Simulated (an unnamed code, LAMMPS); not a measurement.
## Relaxing amorphous Zn22Hg13S35 (70 atoms)

Wanted: the relaxed structure of amorphous Zn22Hg13S35 (70 atoms) and its electronic structure.

Calculated with the unnamed code; Kohn-Sham DFT, PBE, PAW (set soft_2, large core), plane waves.

## (1) The starting structure

The cell holds 70 atoms: 22 Zn, 13 Hg and 35 S. Its edges and angles: a = 11.581 Å, b = 11.581 Å, c = 11.581 Å, α = 90.0°, β = 90.0°, γ = 90.0°. 70 atoms (22 Zn, 13 Hg, 35 S) placed at random at 5.53 g/cm³, melted at 2500 K for 10 ps at fixed volume with the Stillinger-Weber II-VI potential (Zhou et al., Phys. Rev. B 88, 085309 (2013)). Quenched from 2500 K to 500 K at 100 K/ps and fixed volume, held 5 ps.

Before any run, some limits are plain. The quench rate of 100 K/ps is many orders above laboratory rates, so the cell is likely richer in defects and strain than a real sample. The network of bonds at the start is that of the classical potential that made the cell. Only the Γ point is sampled, in a cell whose shortest periodic width is 12 Å. Spin–orbit coupling is left out, which matters for the levels of the heavy elements.

## (2) How the cell was made

A classical potential supplies the starting structure, since it reaches far longer times than DFT.

This step: classical MD, Stillinger-Weber II-VI potential (Zhou et al., Phys. Rev. B 88, 085309 (2013)) (LAMMPS 22 Jul 2025 - Update 4).

Input file in.lmp:

```
# melt-quench of Zn22Hg13S35
units metal
atom_style atomic
boundary p p p
region box block 0 11.5811 0 11.5811 0 11.5811
create_box 3 box
mass 1 65.3800   # Zn
mass 2 200.5920   # Hg
mass 3 32.0600   # S
create_atoms 1 random 22 407019 NULL overlap 2.02 maxtry 2000
create_atoms 2 random 13 407026 NULL overlap 2.02 maxtry 2000
create_atoms 3 random 35 407033 NULL overlap 2.02 maxtry 2000
pair_style sw
pair_coeff * * CdTeZnSeHgS0.sw Zn Hg S
neigh_modify delay 0 every 1 check yes
thermo_style custom step time temp pe press density
thermo_modify norm yes
timestep 0.001
thermo 100
min_style cg
minimize 1e-4 1e-4 200 2000
reset_timestep 0
velocity all create 2500 407020 mom yes dist gaussian
fix lim all nve/limit 0.05
fix lan all langevin 2500 2500 0.1 407021 zero yes
thermo 500
run 1000 post no
unfix lim
unfix lan
thermo 1666
fix md all nvt temp 2500 2500 0.1
run 10000 post no
unfix md
thermo 2000
fix md all nvt temp 2500 500 0.1
run 20000 post no
unfix md
thermo 2500
fix md all nvt temp 500 500 0.1
run 5000 post no
unfix md
write_dump all custom glass.dump id type xs ys zs modify sort id
```

Run with:

```sh
$ lmp -in in.lmp -log none -nocite
```

Numbers of over 12 decimals in the logs are rounded to 6 here.

Output:

```text
LAMMPS (22 Jul 2025 - Update 4)
Created orthogonal box = (0 0 0) to (11.5811 11.5811 11.5811)
Created 22 atoms
Created 13 atoms
Created 35 atoms
   Step          Time           Temp          PotEng         Press         Density
         0   0              0              1.0128125      748619.87      5.5250376
       100   0.1            0             -2.2351638      1121.8639      5.5250376
       114   0.114          0             -2.2515788      3484.4202      5.5250376
Minimization stats:
  Stopping criterion = energy tolerance
  Energy initial, next-to-last, final =
      1.01281247380027  -2.25136112793829  -2.25157877841867
  Force two-norm initial, final = 122.94096 0.51295875
  Iterations, force evaluations = 114 189
   Step          Time           Temp          PotEng         Press         Density
         0   0              2500          -2.2515788      18817.289      5.5250376
       500   0.5            2275.6983     -1.8932028      71466.496      5.5250376
      1000   1              2536.9939     -1.8908103      92990.337      5.5250376
   Step          Time           Temp          PotEng         Press         Density
      1000   1              2536.9939     -1.8908103      92990.336      5.5250376
      1666   1.666          2558.9252     -1.9028854      99532.076      5.5250376
      3332   3.332          2751.2464     -1.9444276      95244          5.5250376
      4998   4.998          2217.6274     -1.94872        48014.704      5.5250376
      6664   6.664          2922.6052     -1.9504163      34935.128      5.5250376
      8330   8.33           2678.0165     -1.9406824      85395.97       5.5250376
[... 2 lines left out ...]
   Step          Time           Temp          PotEng         Press         Density
[... 12 lines left out ...]
   Step          Time           Temp          PotEng         Press         Density
     31000   31             567.59511     -2.3287762     -12317.084      5.5250376
     32500   32.5           461.33895     -2.3306286     -12266.334      5.5250376
     35000   35             512.43264     -2.3280528     -9430.5045      5.5250376
     36000   36             461.15206     -2.3364692     -4838.5135      5.5250376
```

## (3) Single point at the start

The forces at the start show how far the geometry lies from a minimum of this functional.

Input file input.yaml:

```yaml
crystal:
  lattice:
    - [11.5811, 0.0, 0.0]
    - [0.0, 11.5811, 0.0]
    - [0.0, 0.0, 11.5811]
  atoms:
    - { symbol: Zn, position: [0.62825, 0.51948, 0.93703] }
    - { symbol: Zn, position: [0.28334, 0.8243, 0.47057] }
    - { symbol: Zn, position: [0.15311, 0.1538, 0.55861] }
    - { symbol: Zn, position: [0.49994, 0.72821, 0.75256] }
    - { symbol: Zn, position: [0.06067, 0.98942, 0.27382] }
    - { symbol: Zn, position: [0.96133, 0.003, 0.99701] }
    - { symbol: Zn, position: [0.50498, 0.42305, 0.23254] }
    - { symbol: Zn, position: [0.99081, 0.49992, 0.97823] }
    - { symbol: Zn, position: [0.35589, 0.12887, 0.29599] }
    - { symbol: Zn, position: [0.7431, 0.18518, 0.79635] }
    - { symbol: Zn, position: [0.05538, 0.65464, 0.21612] }
    - { symbol: Zn, position: [0.02229, 0.55359, 0.4551] }
    - { symbol: Zn, position: [0.55876, 0.99079, 0.53882] }
    - { symbol: Zn, position: [0.47083, 0.21921, 0.9681] }
    - { symbol: Zn, position: [0.10356, 0.43528, 0.71733] }
    - { symbol: Zn, position: [0.6022, 0.64683, 0.52296] }
    - { symbol: Zn, position: [0.88955, 0.75028, 0.77594] }
    - { symbol: Zn, position: [0.07141, 0.34396, 0.314] }
    - { symbol: Zn, position: [0.86682, 0.15741, 0.48364] }
    - { symbol: Zn, position: [0.84764, 0.82093, 0.4525] }
    - { symbol: Zn, position: [0.56672, 0.31572, 0.57438] }
    - { symbol: Zn, position: [0.76624, 0.49051, 0.28866] }
    - { symbol: Hg, position: [0.05396, 0.85449, 0.56431] }
    - { symbol: Hg, position: [0.31048, 0.56216, 0.93573] }
    - { symbol: Hg, position: [0.31136, 0.47172, 0.47985] }
    - { symbol: Hg, position: [0.21525, 0.91589, 0.78845] }
    - { symbol: Hg, position: [0.67038, 0.0444, 0.23352] }
    - { symbol: Hg, position: [0.16715, 0.24377, 0.07821] }
    - { symbol: Hg, position: [0.79186, 0.719, 0.08629] }
    - { symbol: Hg, position: [0.33894, 0.87432, 0.09456] }
    - { symbol: Hg, position: [0.85421, 0.26428, 0.10289] }
    - { symbol: Hg, position: [0.82079, 0.50014, 0.65421] }
    - { symbol: Hg, position: [0.54244, 0.78087, 0.21934] }
    - { symbol: Hg, position: [0.58056, 0.92954, 0.95437] }
    - { symbol: Hg, position: [0.34612, 0.61246, 0.20503] }
    - { symbol: S, position: [0.65813, 0.31786, 0.95921] }
    - { symbol: S, position: [0.77997, 0.93634, 0.06846] }
    - { symbol: S, position: [0.03767, 0.63691, 0.66659] }
    - { symbol: S, position: [0.80564, 0.61025, 0.45295] }
    - { symbol: S, position: [0.22213, 0.01492, 0.40479] }
    - { symbol: S, position: [0.51607, 0.46922, 0.43575] }
    - { symbol: S, position: [0.57436, 0.51755, 0.72835] }
    - { symbol: S, position: [0.36615, 0.37234, 0.05776] }
    - { symbol: S, position: [0.30955, 0.47556, 0.72714] }
    - { symbol: S, position: [0.82403, 0.58221, 0.89184] }
    - { symbol: S, position: [0.51338, 0.15942, 0.4291] }
    - { symbol: S, position: [0.66953, 0.28482, 0.23598] }
    - { symbol: S, position: [0.29854, 0.7375, 0.6601] }
    - { symbol: S, position: [0.94407, 0.48114, 0.19598] }
    - { symbol: S, position: [0.04425, 0.3377, 0.53455] }
    - { symbol: S, position: [0.60837, 0.02795, 0.75446] }
    - { symbol: S, position: [0.46549, 0.06787, 0.1248] }
    - { symbol: S, position: [0.94422, 0.81812, 0.26752] }
    - { symbol: S, position: [0.45424, 0.25127, 0.75248] }
    - { symbol: S, position: [0.07416, 0.32832, 0.89083] }
    - { symbol: S, position: [0.12543, 0.66057, 0.0168] }
    - { symbol: S, position: [0.27952, 0.3208, 0.31305] }
    - { symbol: S, position: [0.95322, 0.16966, 0.28978] }
    - { symbol: S, position: [0.7432, 0.99638, 0.43901] }
    - { symbol: S, position: [0.49185, 0.81122, 0.44014] }
    - { symbol: S, position: [0.23055, 0.15028, 0.73558] }
    - { symbol: S, position: [0.20519, 0.64833, 0.3865] }
    - { symbol: S, position: [0.15423, 0.02323, 0.09603] }
    - { symbol: S, position: [0.9282, 0.13539, 0.85034] }
    - { symbol: S, position: [0.7737, 0.29176, 0.63063] }
    - { symbol: S, position: [0.98229, 0.05202, 0.62235] }
    - { symbol: S, position: [0.03023, 0.84264, 0.87888] }
    - { symbol: S, position: [0.47752, 0.72386, 0.95049] }
    - { symbol: S, position: [0.70448, 0.80184, 0.66792] }
    - { symbol: S, position: [0.62501, 0.58661, 0.14999] }
kpoints:
  mp_grid: { grid: [1, 1, 1] }
hamiltonian:
  xc: pbe
  pseudopotentials: { kind: paw, core: large }
scf:
  occupations: { method: gaussian, width: 0.025 }
output:
  forces: true
```

Run with:

```sh
$ dft run input.yaml --threads 4 --pin off --max-ram 8192MiB --backend cpu --events-out ev --progress --plain --runs-dir out
```

Output:

```text
Engine: dft, aarch64-unknown-linux-gnu
Pseudopotentials: kind: paw
Pseudopotential: Zn, paw, valence charge 12, recommended cutoff 420 eV (normal), Zn.paw
Pseudopotential: Hg, paw, valence charge 12, recommended cutoff 420 eV (normal), Hg.paw#standard-large-core
Pseudopotential: S, paw, valence charge 6, recommended cutoff 420 eV (normal), S.paw
[... 5 lines on functional and potentials left out ...]
Crystal: 70 atoms, lattice volume = 1553.279 Å³
Basis set: ecut = 420 eV, 30551 PW (Γ), exchange–correlation on 160×160×160 points (8 copies of the dense FFT grid, shifted against one another)
Bands: 385, of which v1, the nominal top of the filled ones, is band 315 counted from 1 (314 counted from 0)
Symmetry: 1 space group operations
Space group: P1 (ITA 1), of the structure as read, at distance tolerance 1.2e-4 Å
k-points: 1
[... 7 lines on functional and potentials left out ...]
Initial density: superposition of atomic densities (chi_scale 0.1, normalization cell, long waves kept (reshape's long-wave potential 0.47 eV rms))
Initial wavefunctions: pseudopotential atomic-orbital guess
Functional: x = pbe(κ = 0.804, μ = 0.219515), c = pbe(β = 0.066725)
SCF iter   1: F=—  HF=-247726.466911 eV  |F-HF|=—  |Δ(HF+E_count)|=         —  Δρ=4.07e-2  dr2=5.27e1  ethr=3.10e-3  ⟨swp⟩=7.0  Hψ=1495  notcnv=0  defer=17
preconditioner: auto → LDOS  [insulator: Δε(μ)=0.058 eV  Ē_g=9.689 eV  σ=0.025 eV  W_gap=0.90  n_scr=340 (ndim 8)  ℏωp=23.6 eV  f_vac=0.021  D(μ)=23.81/eV (n_scr^D=122)  ε∞_Penn≈7.0  β→1.0]
SCF iter   2: F=—  HF=-247731.347008 eV  |F-HF|=—  |Δ(HF+E_count)|=    4.88e0  Δρ=4.91e-2  dr2=8.29e1  ethr=3.10e-3  ⟨swp⟩=3.0  Hψ=773  notcnv=0  defer=62
preconditioner: auto → Resta (q_TF=auto, 2.347 Å⁻¹)  ε∞=7.8  [insulator: Δε(μ)=0.112 eV  Ē_g=9.053 eV  σ=0.025 eV  W_gap=1.00  n_scr=340 (ndim 8)  ℏωp=23.6 eV  f_vac=0.033  D(μ)=0.62/eV (n_scr^D=0)  ε∞_Penn≈7.8  β→0.5]
SCF iter   3: F=—  HF=-247716.976820 eV  |F-HF|=—  |Δ(HF+E_count)|=    1.44e1  Δρ=9.68e-3  dr2=2.42e0  ethr=3.10e-3  ⟨swp⟩=3.0  Hψ=728  notcnv=0  defer=65
SCF iter   4: F=—  HF=-247716.638722 eV  |F-HF|=—  |Δ(HF+E_count)|=   3.38e-1  Δρ=6.50e-3  dr2=1.72e0  ethr=3.84e-4  ⟨swp⟩=3.0  Hψ=711  notcnv=0  defer=42
automatic band count: iteration 4 solves 365 bands in place of 385: the levels show a gap, and the empty bands left out lie too high to hold charge; the band table lists the bands solved (type scf.n_extra_bands for more)
SCF iter   5: F=—  HF=-247716.647172 eV  |F-HF|=—  |Δ(HF+E_count)|=   8.45e-3  Δρ=5.88e-3  dr2=1.94e0  ethr=2.73e-4  ⟨swp⟩=2.0  Hψ=387  notcnv=0  defer=42
SCF iter   6: F=—  HF=-247716.534549 eV  |F-HF|=—  |Δ(HF+E_count)|=   1.13e-1  Δρ=2.11e-3  dr2=1.25e-1  ethr=2.73e-4  ⟨swp⟩=1.0  Hψ=420  notcnv=0  defer=42
SCF iter   7: F=—  HF=-247716.521909 eV  |F-HF|=—  |Δ(HF+E_count)|=   1.26e-2  Δρ=9.70e-4  dr2=2.94e-2  ethr=1.99e-5  ⟨swp⟩=2.0  Hψ=373  notcnv=0  defer=45
SCF iter   8: F=—  HF=-247716.522149 eV  |F-HF|=—  |Δ(HF+E_count)|=   2.40e-4  Δρ=6.51e-4  dr2=1.66e-2  ethr=4.67e-6  ⟨swp⟩=2.0  Hψ=388  notcnv=0  defer=45
SCF iter   9: F=—  HF=-247716.521715 eV  |F-HF|=—  |Δ(HF+E_count)|=   4.33e-4  Δρ=2.28e-4  dr2=1.72e-3  ethr=2.64e-6  ⟨swp⟩=2.0  Hψ=358  notcnv=0  defer=45
SCF iter  10: F=—  HF=-247716.522049 eV  |F-HF|=—  |Δ(HF+E_count)|=   3.34e-4  Δρ=1.27e-4  dr2=5.64e-4  ethr=2.74e-7  ⟨swp⟩=2.0  Hψ=378  notcnv=0  defer=45
SCF iter  11: F=—  HF=-247716.522246 eV  |F-HF|=—  |Δ(HF+E_count)|=   1.96e-4  Δρ=8.83e-5  dr2=3.77e-4  ethr=8.96e-8  ⟨swp⟩=2.0  Hψ=603  notcnv=0  defer=45
SCF iter  12: F=—  HF=-247716.522286 eV  |F-HF|=—  |Δ(HF+E_count)|=   4.00e-5  Δρ=4.76e-5  dr2=8.84e-5  ethr=5.98e-8  ⟨swp⟩=2.0  Hψ=390  notcnv=0  defer=45
SCF iter  13: F=—  HF=-247716.522262 eV  |F-HF|=—  |Δ(HF+E_count)|=   2.37e-5  Δρ=1.83e-5  dr2=1.34e-5  ethr=1.40e-8  ⟨swp⟩=3.0  Hψ=659  notcnv=0  defer=45
SCF iter  14: F=—  HF=-247716.522267 eV  |F-HF|=—  |Δ(HF+E_count)|=   5.51e-6  Δρ=1.69e-5  dr2=1.33e-5  ethr=2.12e-9  ⟨swp⟩=2.0  Hψ=566  notcnv=0  defer=45
SCF iter  15: F=—  HF=-247716.522269 eV  |F-HF|=—  |Δ(HF+E_count)|=   1.26e-6  Δρ=1.28e-5  dr2=8.79e-6  ethr=2.11e-9  ⟨swp⟩=2.0  Hψ=376  notcnv=0  defer=45
SCF iter  16: F=—  HF=-247716.522269 eV  |F-HF|=—  |Δ(HF+E_count)|=   1.15e-7  Δρ=4.74e-6  dr2=9.40e-7  ethr=1.40e-9  ⟨swp⟩=2.0  Hψ=323  notcnv=0  defer=45
SCF iter  17: F=—  HF=-247716.522269 eV  |F-HF|=—  |Δ(HF+E_count)|=   2.47e-7  Δρ=3.68e-6  dr2=7.42e-7  ethr=1.49e-10  ⟨swp⟩=3.0  Hψ=694  notcnv=0  defer=45
SCF iter  18: F=-247716.522269 eV  HF=-247716.522269 eV  |F-HF|=1.58e-8  |Δ(HF+E_count)|=   9.97e-8  Δρ=1.34e-6  dr2=7.23e-8  ethr=1.59e-11  ⟨swp⟩=3.0  Hψ=1058  notcnv=0
SCF 1 converged in 18 iterations: F = -247716.522269 eV  dr2 = 7.23e-8
  greatest PAW one-centre occupation: 0.986 electrons in one spin orbital (limit 2), on the Zn atom at site 15 (counted from 0), in its partial waves of l = 2
SCF converged after 18 iterations
Free energy (F): -247716.522269 eV
Harris-Foulkes:  -247716.522269 eV  (|F-HF|=1.58e-8)
Internal energy: -247716.518182 eV  (E = F + TS)
E sigma→0 (E₀):  -247716.520226 eV
Entropy (-TS):   -0.004087 eV (-0.058 meV/atom)
Fermi energy:    6.540600 eV
--- Per-component energies (eV) ---
  E_band       = 273.202651
  E_kinetic    = 11118.990304
  E_local      = -59053.292973  (includes V_loc(G=0)·N_el)
  E_nonlocal   = 17524.518652
  E_hartree    = 23897.133808
  E_xc         = -10187.108599
  E_vxc        = -6003.529650  (∫ρ·V_xc dr)
  E_paw        = -189226.936077  (= ΣΔE_a)
  E_vpaw       = -11107.753540  (= ΣTr[D̂ρ^β])
  E_aug_tail   = -0.011837  (compensation charges beyond the density's cutoff)
  E_ewald      = -41789.811460
  E_smearing   = -0.004087  (= −TS)
  E_closure    = 0.000000  (closes the sum)
  Σ components = -247716.522269   (vs F -247716.522269, Δ=0.00e0)
--- Forces (eV/Å), atoms counted from 1 ---
  atom   1  Zn     0.06439767    -0.21398162    -0.51084091
  atom   2  Zn     0.41017840     0.00410885     0.31728098
  atom   3  Zn    -0.15456372    -0.33081034    -0.37950876
  atom   4  Zn     0.05986225    -0.63190244    -0.57258296
  atom   5  Zn     0.06636333     0.21464451     0.04457040
  atom   6  Zn     0.38365434    -0.21819721    -0.56173920
  atom   7  Zn    -0.15864744    -0.71480473    -0.37579917
  atom   8  Zn     0.41435443    -0.00673260    -0.19185110
  atom   9  Zn     0.28313320     0.35534860     0.60449729
  atom  10  Zn    -0.35580871     0.10967742     0.43306981
  atom  11  Zn     0.40976957     0.43182662    -0.23565095
  atom  12  Zn     0.37387048     0.25801807     1.14330698
  atom  13  Zn     0.31695944     0.26492313    -0.30001695
  atom  14  Zn     0.36114821     0.88326664     0.21765084
[...]
atom  69  S      0.05325010    -0.43155907     0.40953135
  atom  70  S      0.54673119    -0.89763759     0.40562695
  max |Σ_I F_I| component: 6.20e-5 eV/Å
```

Wall time 32 s (4 threads of Arm Neoverse V1, shared host); peak memory 1.9 GiB; 1.9 min of CPU time.

The program notes that potentials were chosen by core size.

Read from the output:

```
free energy            : -247716.5223 eV
free energy per atom   : -3538.8075 eV/atom
SCF cycles             : 18
r.m.s. force component : 0.4949 eV/Å
longest force          : 1.672 eV/Å
Fermi energy           : 6.541 eV
```

The r.m.s. force component of 0.49 eV/Å sets the starting point.

Neighbours are counted within 2.88 Å (S-Zn), 3.12 Å (S-Hg).

Length of the force by element and coordination:

| element | coordination | atoms | mean length of the force (eV/Å) | spread | least | most |
| --- | --- | --- | --- | --- | --- | --- |
| Hg | all | 13 | 0.67 | 0.193 | 0.291 | 1.06 |
| Hg | 1 | 1 | 0.451 | 0 | 0.451 | 0.451 |
| Hg | 2 | 2 | 0.522 | 0.231 | 0.291 | 0.753 |
| Hg | 3 | 3 | 0.733 | 0.127 | 0.581 | 0.891 |
| Hg | 4 | 6 | 0.723 | 0.188 | 0.490 | 1.06 |
| Hg | 5 | 1 | 0.677 | 0 | 0.677 | 0.677 |
| S | all | 35 | 0.914 | 0.399 | 0.130 | 1.67 |
| S | 2 | 3 | 0.876 | 0.354 | 0.522 | 1.36 |
| S | 3 | 10 | 0.979 | 0.406 | 0.130 | 1.59 |
| S | 4 | 15 | 0.846 | 0.385 | 0.200 | 1.54 |
| S | 5 | 7 | 0.985 | 0.408 | 0.466 | 1.67 |
| Zn | all | 22 | 0.644 | 0.232 | 0.226 | 1.23 |
| Zn | 3 | 1 | 0.586 | 0 | 0.586 | 0.586 |
| Zn | 4 | 20 | 0.656 | 0.239 | 0.226 | 1.23 |
| Zn | 5 | 1 | 0.462 | 0 | 0.462 | 0.462 |

(Continued in part 2 of 3.)

[Logs are printed without paths, hosts, clocks, repeated set-up lines and the standing remarks that a program may print on its own settings, such as how far it seeks lower states.]

[Hosts, paths, dates, database ids (printed as entryN), source tags and the programs' standing remarks are cut or masked in the printed files.]
